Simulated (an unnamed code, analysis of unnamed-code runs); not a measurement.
# Zn_Al in monolayer AlHO2: energy, spin and levels

Question: what does Zn_Al cost in monolayer AlHO2, which spin state does it take, and where do its states lie against the vacuum level? Model: a cell of 96 host atoms with 1 Al taken out and 1 Zn put in, with vacuum above and below.

Program: the unnamed code. Level of theory: plane-wave PAW DFT, PBEsol; supercells relaxed in a periodic cell with vacuum, the primitive cell and the final single points with the Coulomb interaction cut along the normal. Results are calculated unless marked as measured.

**1. The structure**

The cell holds 96 atoms: 23 Al, 24 H, 48 O and 1 Zn. Its edges and angles: a = 11.525 Å, b = 10.978 Å, c = 37.000 Å, α = 90.0°, β = 90.0°, γ = 90.0°. It derives from AlHO2 (AlHO2 monolayer (from Cmc2_1)), repeated 4×3×1. Vacuum lies along c. Nearest the centre at fractional (0.375, 0.510, 0.523): Zn34 at 0.00 Å, O47 at 1.86 Å, O39 at 1.87 Å, O38 at 1.90 Å, O14 at 1.90 Å, O37 at 1.97 Å, O13 at 1.97 Å, H35 at 2.43 Å.

The cell's shortest repeat is 11.0 Å.

**2. The perfect sheet**

One layer is cut from the bulk crystal and relaxed, atoms and in-plane cell, with the Coulomb interaction cut along the normal so that the layer doesn't feel its images.

Contents of cell/input.yaml:

```yaml
crystal:
  lattice:
    - [2.876, 0.0, 0.0]
    - [0.0, 3.709, 0.0]
    - [0.0, 0.0, 29.625504]
  atoms:
    - { symbol: Al, position: [0.0, 0.0, 0.4724837] }
    - { symbol: Al, position: [0.5, 0.5, 0.5275163] }
    - { symbol: H, position: [1.0, 0.3696, 0.5949436] }
    - { symbol: H, position: [0.5, 0.8696, 0.4050564] }
    - { symbol: O, position: [1.0, 0.5187, 0.4834324] }
    - { symbol: O, position: [1.0, 0.5156, 0.5694931] }
    - { symbol: O, position: [0.5, 0.0187, 0.5165676] }
    - { symbol: O, position: [0.5, 0.0156, 0.4305069] }
  periodic: [true, true, false]
basis:
  ecutwfc: 420
  xc_grid: 2
hamiltonian:
  xc: pbesol
kpoints:
  mp_grid: { grid: [11, 9, 1] }
scf:
  occupations: { method: fermi_dirac, width: 0.02 }
  max_iter: 100
relax:
  f_tol: 0.005
  max_steps: 60
  cell: {}
output:
  forces: true
checkpoint:
  write: "../cell.run"
  compress: false
  write_wavefunctions: false
  write_every: 100000
```

Run with:

```
$ dft run input.yaml --threads 4 --pin off --max-ram 10362MiB --backend cpu --events-out ev --progress --plain --runs-dir out
```

Numbers of over 12 decimals in the logs are rounded to 6 here.

Output:

```text
[... repeated set-up lines and file paths are left out, and long positions are rounded to six places ...]
Warning: crystal.periodic: the lattice vector that does not repeat stood 0.000° off the slab's normal, 29.626 Å along it as the deck builds it. [...]
crystal.periodic: the lattice vector that does not repeat stood 0.000° off the slab's normal, 29.626 Å along it as the deck builds it. [...]
Engine: dft, x86_64-unknown-linux-gnu
Pseudopotentials: kind: paw
Pseudopotential: Al, paw, valence charge 3, recommended cutoff 420 eV (normal), Al.paw
Pseudopotential: H, paw, valence charge 1, recommended cutoff 420 eV (normal), H.paw
Pseudopotential: O, paw, valence charge 6, recommended cutoff 420 eV (normal), O.paw
Functional definition: PBEsol
  exchange = pbesol_x
  correlation = pbesol_c
Crystal: 8 atoms, lattice volume = 373.892 Å³
Basis set: ecut = 420 eV, 7305 PW (Γ), exchange–correlation on 40×50×480 points (8 copies of the dense FFT grid, shifted against one another)
Bands: 24, of which v1, the nominal top of the filled ones, is band 16 counted from 1 (15 counted from 0)
Symmetry: 4 space group operations
Space group: Pmn21 (ITA 31), of the structure as read, at distance tolerance 7.2e-5 Å
k-points: 30 of 99 (time reversal used)
Non-local potential: Al, projectors of the file, l = 0: 2, l = 1: 2, l = 2: 1
Non-local potential: H, projectors of the file, l = 0: 2, l = 1: 1
Non-local potential: O, projectors of the file, l = 0: 2, l = 1: 2, l = 2: 1
PAW form: soft (Blöchl's): semilocal exchange-correlation on the pseudo side does not see the compensation charge
PAW frozen core: Al, regenerated for the run's functional, and the local potential with it (the file was generated under x = pbe(κ = 0.804, μ = 0.219515), c = pbe(β = 0.066725))
PAW frozen core: O, regenerated for the run's functional, and the local potential with it (the file was generated under x = pbe(κ = 0.804, μ = 0.219515), c = pbe(β = 0.066725))
PAW one-centre angular grid: Al, 110 points (default); XC on 64 Gauss nodes
PAW one-centre angular grid: H, 110 points (default); XC on 64 Gauss nodes
PAW one-centre angular grid: O, 110 points (default); XC on 64 Gauss nodes
Initial density: superposition of atomic densities (neutral atoms: chi_scale 0, normalization atom), corrected by the library's trained network
Initial wavefunctions: pseudopotential atomic-orbital guess
Functional: x = pbesol(κ = 0.804, μ = 0.123457), c = pbesol(β = 0.046)
SCF iter   1: F=—  HF=-3331.756583 eV  |F-HF|=—  |Δ(HF+E_count)|=         —  Δρ=4.99e-3  dr2=7.33e-2  ethr=1.77e-3  ⟨swp⟩=12.4  Hψ=5691  notcnv=0  defer=5
[...]
relax step  12: F+E_penalty+E_count = -3331.97344296 eV  Δ(F+E_penalty+E_count) = +2.359e-4 eV  max|allowed force component| = 1.743e-3 eV/Å  Δτ_max = 0.0000 Å  P = -0.006 N/m  Ω = 369.566 Å³  fix = [c, alpha, beta]  reactions: c +0.000 N/m  stress off target by 2.06e-2 N/m on what of the cell is left free  SCF on the basis re-selected at this cell (its energy is not comparable with the rows above)  (5 SCF iters)
basis re-selected at this cell: Δ(F+E_penalty+E_count) = +2.359e-4 eV, ΔP = -0.002 N/m vs the last step (what re-selecting the basis moved, of the pressure what is left beyond the Pulay correction that the steps carried, after the strain that the cell walked [...]
SCF converged after 5 iterations
Free energy (F): -3331.973443 eV
Harris-Foulkes:  -3331.973443 eV  (|F-HF|=8.82e-11)
Internal energy: -3331.973443 eV  (E = F + TS)
E sigma→0 (E₀):  -3331.973443 eV
Fermi energy:    -3.535220 eV
--- Per-component energies (eV) ---
  E_band       = -404.571007
  E_kinetic    = 790.874831
  E_local      = -62832.911572  (includes V_loc(G=0)·N_el)
  E_nonlocal   = 215.250281
  E_hartree    = 31018.578333
  E_xc         = -391.886096
  E_vxc        = -460.563475  (∫ρ·V_xc dr)
  E_paw        = -1522.503485  (= ΣΔE_a)
  E_vpaw       = -154.385323  (= ΣTr[D̂ρ^β])
  E_aug_tail   = 0.007618  (compensation charges beyond the density's cutoff)
  E_ewald      = 29390.437217
  E_core_change = 0.179430  (= ΣΔE_core)
  E_smearing   = -0.000000  (= −TS)
  E_closure    = -0.000000  (closes the sum)
  Σ components = -3331.973443   (vs F -3331.973443, Δ=0.00e0)
--- Forces (eV/Å), atoms counted from 1 ---
  atom   1  Al    -0.00000000    -0.00024201     0.00048670
  atom   2  Al    -0.00000000    -0.00024201    -0.00048670
  atom   3  H      0.00000000     0.00017474    -0.00040420
  atom   4  H      0.00000000     0.00017474     0.00040420
  atom   5  O      0.00000000     0.00021493     0.00174343
  atom   6  O     -0.00000000    -0.00015296     0.00161545
  atom   7  O      0.00000000     0.00021493    -0.00174343
  atom   8  O     -0.00000000    -0.00015296    -0.00161545
  max |Σ_I F_I| component: 1.06e-5 eV/Å
--- 2D stress c σ (N/m, compression-positive) ---
        0.008459       0.000000       0.000000
        0.000000      -0.020611       0.000000
        0.000000       0.000000       0.000000
  P = ½ c Tr σ = -0.0061 N/m
--- Relaxed structure (10 steps of the walk, 10 accepted, 2 SCFs on fresh bases) ---
  F+E_penalty+E_count = -3331.97344296 eV   max|allowed force component| = 1.743e-3 eV/Å   (the final SCF, on the basis selected at the relaxed cell)
  cell:  # Å, volume = 369.5659 Å³
    - [2.881186, 0.0, 0.0]
    - [0.0, 3.659485, 0.0]
    - [0.0, 0.0, 35.051008]
  atoms:
    - { symbol: Al, position: [0, 0.031383, 0.398546] }
    - { symbol: Al, position: [0.500000, 0.531383, 0.446665] }
    - { symbol: H, position: [1.000000, 0.311994, 0.497591] }
    - { symbol: H, position: [0.500000, 0.811994, 0.347620] }
    - { symbol: O, position: [1.000000, 0.529770, 0.408378] }
    - { symbol: O, position: [1.000000, 0.530754, 0.481840] }
    - { symbol: O, position: [0.500000, 0.029770, 0.436834] }
    - { symbol: O, position: [0.500000, 0.030754, 0.363371] }
```

The job ended after 82 s (4 threads of Intel Xeon Platinum 8259CL at 2.50GHz (Skylake/Cascade Lake), shared host; peak memory 0.8 GiB; 4.7 min of CPU time).

The in-plane vectors went from 2.876 and 3.709 Å, as in the bulk, to 2.881 and 3.659 Å; the layer is 5.26 Å thick between its outer atoms.

**3. Does the sheet stay flat and symmetric?**

The defect-free supercell is relaxed from atoms displaced by 0.08 Å at random. A buckling or a charge-density wave of the sheet itself would otherwise be counted to the defect.

Contents of pristine.relax/input.yaml:

```yaml
crystal:
  lattice:
    - [11.5247450029, 0.0, 0.0]
    - [0.0, 10.9784557671, 0.0]
    - [0.0, 0.0, 17.0]
  atoms:
    - { symbol: Al, position: [0.0, 0.0104609689, 0.4503940077] }
    - { symbol: Al, position: [0.125, 0.1771276355, 0.5496059923] }
    - { symbol: H, position: [0.25, 0.103997875, 0.6546071095] }
    - { symbol: H, position: [0.125, 0.2706645417, 0.3453928905] }
[... 86 atom lines left out ...]
    - { symbol: H, position: [1.0, 0.7706645417, 0.6546071095] }
    - { symbol: H, position: [0.875, 0.9373312083, 0.3453928905] }
    - { symbol: O, position: [1.0, 0.8432565097, 0.4706644009] }
    - { symbol: O, position: [1.0, 0.8435846464, 0.6221314857] }
    - { symbol: O, position: [0.875, 0.676589843, 0.5293355991] }
    - { symbol: O, position: [0.875, 0.6769179798, 0.3778685143] }
basis:
  ecutwfc: 420
  xc_grid: 2
hamiltonian:
  xc: pbesol
kpoints:
  mp_grid: { grid: [1, 1, 1] }
scf:
  occupations: { method: fermi_dirac, width: 0.01 }
  max_iter: 100
output:
  forces: true
relax:
  f_tol: 0.015
  max_steps: 100
  random_displacement: { amplitude: 0.08, seed: 10023 }
```

Output:

```text
[...]
Crystal: 96 atoms, lattice volume = 2150.906 Å³
Basis set: ecut = 420 eV, 42035 PW (Γ), exchange–correlation on 160×150×240 points (8 copies of the dense FFT grid, shifted against one another)
Bands: 288, of which v1, the nominal top of the filled ones, is band 192 counted from 1 (191 counted from 0)
Symmetry: 1 space group operations
k-points: 1
[...]
SCF iter   1: F=—  HF=-39977.555763 eV  |F-HF|=—  |Δ(HF+E_count)|=         —  Δρ=7.46e-3  dr2=8.99e-1  ethr=1.77e-3  ⟨swp⟩=7.0  Hψ=1377  notcnv=0  defer=83
[...]
SCF iter   6: F=-39977.287965 eV  HF=-39977.287961 eV  |F-HF|=3.76e-6  |Δ(HF+E_count)|=   2.62e-5  Δρ=1.65e-5  dr2=3.16e-6  ethr=1.46e-9  ⟨swp⟩=4.0  Hψ=1062  notcnv=0
SCF 1 converged in 6 iterations: F = -39977.287965 eV  dr2 = 3.16e-6
[...]
- { symbol: H, position: [0.250068, 0.770628, 0.654205] }
    - { symbol: H, position: [0.125058, 0.937931, 0.344974] }
[...]
- { symbol: Al, position: [0.250069, 0.010635, 0.450167] }
    - { symbol: Al, position: [0.375053, 0.177227, 0.549448] }
    - { symbol: H, position: [0.500027, 0.103850, 0.654326] }
    - { symbol: H, position: [0.375037, 0.271084, 0.345240] }
[...]
- { symbol: Al, position: [0.750049, 0.343942, 0.450309] }
    - { symbol: Al, position: [0.875046, 0.510621, 0.549501] }
    - { symbol: H, position: [1.000058, 0.437520, 0.654484] }
    - { symbol: H, position: [0.875040, 0.603206, 0.345698] }
[...]
- { symbol: Al, position: [0.750046, 0.677216, 0.450232] }
    - { symbol: Al, position: [0.875060, 0.843938, 0.549353] }
    - { symbol: H, position: [1.000053, 0.770866, 0.654329] }
    - { symbol: H, position: [0.875025, 0.937201, 0.345335] }
    - { symbol: O, position: [1.000046, 0.843387, 0.470405] }
    - { symbol: O, position: [1.000058, 0.843789, 0.621857] }
    - { symbol: O, position: [0.875054, 0.676755, 0.529167] }
    - { symbol: O, position: [0.875047, 0.676623, 0.377723] }
[key lines of the parts left out:]
SCF converged after 7 iterations
Free energy (F): -39983.588482 eV
Fermi energy:    0.338655 eV
```

Elapsed: 70 s, on 4 threads; peak memory 2.1 GiB; 4.2 min of CPU time.

At the zone centre alone the symmetric supercell lies within 1 meV an atom of the primitive cell's dense mesh.

It returns to the energy of the symmetric cell, so the symmetric sheet is kept as the host.

**4. Band edges against the vacuum level**

With the interaction cut along the normal, the potential far from the sheet is the zero of energy, so band edges and defect states of different cells share one scale, as long as a cell has no dipole along the normal.

Contents of host/input.yaml:

```yaml
crystal:
  lattice:
    - [2.8811862507, 0.0, 0.0]
    - [0.0, 3.6594852557, 0.0]
    - [0.0, 0.0, 37.0]
  atoms:
    - { symbol: Al, position: [0.0, 0.0313829066, 0.4772080576] }
    - { symbol: Al, position: [0.5, 0.5313829066, 0.5227919424] }
    - { symbol: H, position: [1.0, 0.311993625, 0.571035699] }
    - { symbol: H, position: [0.5, 0.811993625, 0.428964301] }
    - { symbol: O, position: [1.0, 0.5297695291, 0.4865214815] }
    - { symbol: O, position: [1.0, 0.5307539393, 0.5561144664] }
    - { symbol: O, position: [0.5, 0.0297695291, 0.5134785185] }
    - { symbol: O, position: [0.5, 0.0307539393, 0.4438855336] }
  periodic: [true, true, false]
basis:
  ecutwfc: 420
  xc_grid: 2
hamiltonian:
  xc: pbesol
kpoints:
  mp_grid: { grid: [4, 3, 1] }
  band_path: { path: [VBM, CBM], npoints: 1 }
scf:
  occupations: { method: fixed }
  max_iter: 100
output:
  forces: true
  eigenvalues: true
  write_potential: true
  volumetric_format: npy
```

Output:

```text
[...]
Crystal: 8 atoms, lattice volume = 390.115 Å³
Basis set: ecut = 420 eV, 7567 PW (Γ), exchange–correlation on 40×50×500 points (8 copies of the dense FFT grid, shifted against one another)
Bands: 24, of which v1, the nominal top of the filled ones, is band 16 counted from 1 (15 counted from 0)
Symmetry: 4 space group operations
[...]
k-points: 6 of 12 (time reversal used)
[...]
SCF iter   1: F=—  HF=-3331.986976 eV  |F-HF|=—  |Δ(HF+E_count)|=         —  Δρ=5.00e-3  dr2=7.22e-2  ethr=1.77e-3  ⟨swp⟩=7.8  Hψ=797  notcnv=0  defer=36
[...]
SCF iter   7: F=-3331.966084 eV  HF=-3331.966084 eV  |F-HF|=4.66e-8  |Δ(HF+E_count)|=   4.60e-8  Δρ=2.42e-6  dr2=1.32e-8  ethr=3.13e-10  ⟨swp⟩=31.5  Hψ=1969  notcnv=0
SCF 1 converged in 7 iterations: F = -3331.966084 eV  dr2 = 1.32e-8
[...]
NSCF: frozen V_eff on 16 k-points
[...]
WARN: The output density's exchange-correlation potential varies sharply where the density is thin. Do not read a vacuum level from v_tot or v_xc, or from such a field of the output density. [...]
SCF converged after 7 iterations
Free energy (F): -3331.966084 eV
[...]
Internal energy: -3331.966084 eV  (E = F + TS)
E sigma→0 (E₀):  -3331.966084 eV
Fermi energy:    -5.709144 eV
[...]
--- Forces (eV/Å), atoms counted from 1 ---
  atom   1  Al     0.00000000    -0.00030749    -0.00082719
  atom   2  Al     0.00000000    -0.00030749     0.00082719
  atom   3  H      0.00000000     0.00145007    -0.00156932
  atom   4  H      0.00000000     0.00145007     0.00156932
  atom   5  O      0.00000000     0.00066670     0.00238341
  atom   6  O      0.00000000    -0.00179669    -0.00276559
  atom   7  O      0.00000000     0.00066670    -0.00238341
  atom   8  O      0.00000000    -0.00179669     0.00276559
  max |Σ_I F_I| component: 2.52e-5 eV/Å
--- Band table (eV; the first three rows and the last of 6) ---
[...]
[... further k-points left out ...]
  ° read free of the cell's end (the report's vacuum.weakly_bound_levels)
```

Wall time 9.5 s (4 threads); peak memory 0.66 GiB; 34 s of CPU time.

In the SCF lines HF is the Harris–Foulkes energy and dr2 the Hartree energy of the density residual, in eV; the loop may stop once dr2 is under the threshold and the program's other checks hold. Hψ counts applications of the Hamiltonian.

The band edges were searched for over the zone, on the density of this mesh. The valence top lies 5.71 eV and the conduction bottom 1.36 eV below the vacuum level: a gap of 4.35 eV.

[end of part 1 of 2]

[Logs are printed without paths, hosts, clocks, repeated set-up lines and the standing remarks that a program may print on its own settings, such as how far it seeks lower states.]

[Hosts, paths, dates, database ids (printed as entryN), source tags and the programs' standing remarks are cut or masked in the printed files.]

[Maps of the electrostatic potential energy from the unnamed code leave out the sawtooth potential of an applied field or a dipole correction, so their vacuum need not be flat.]
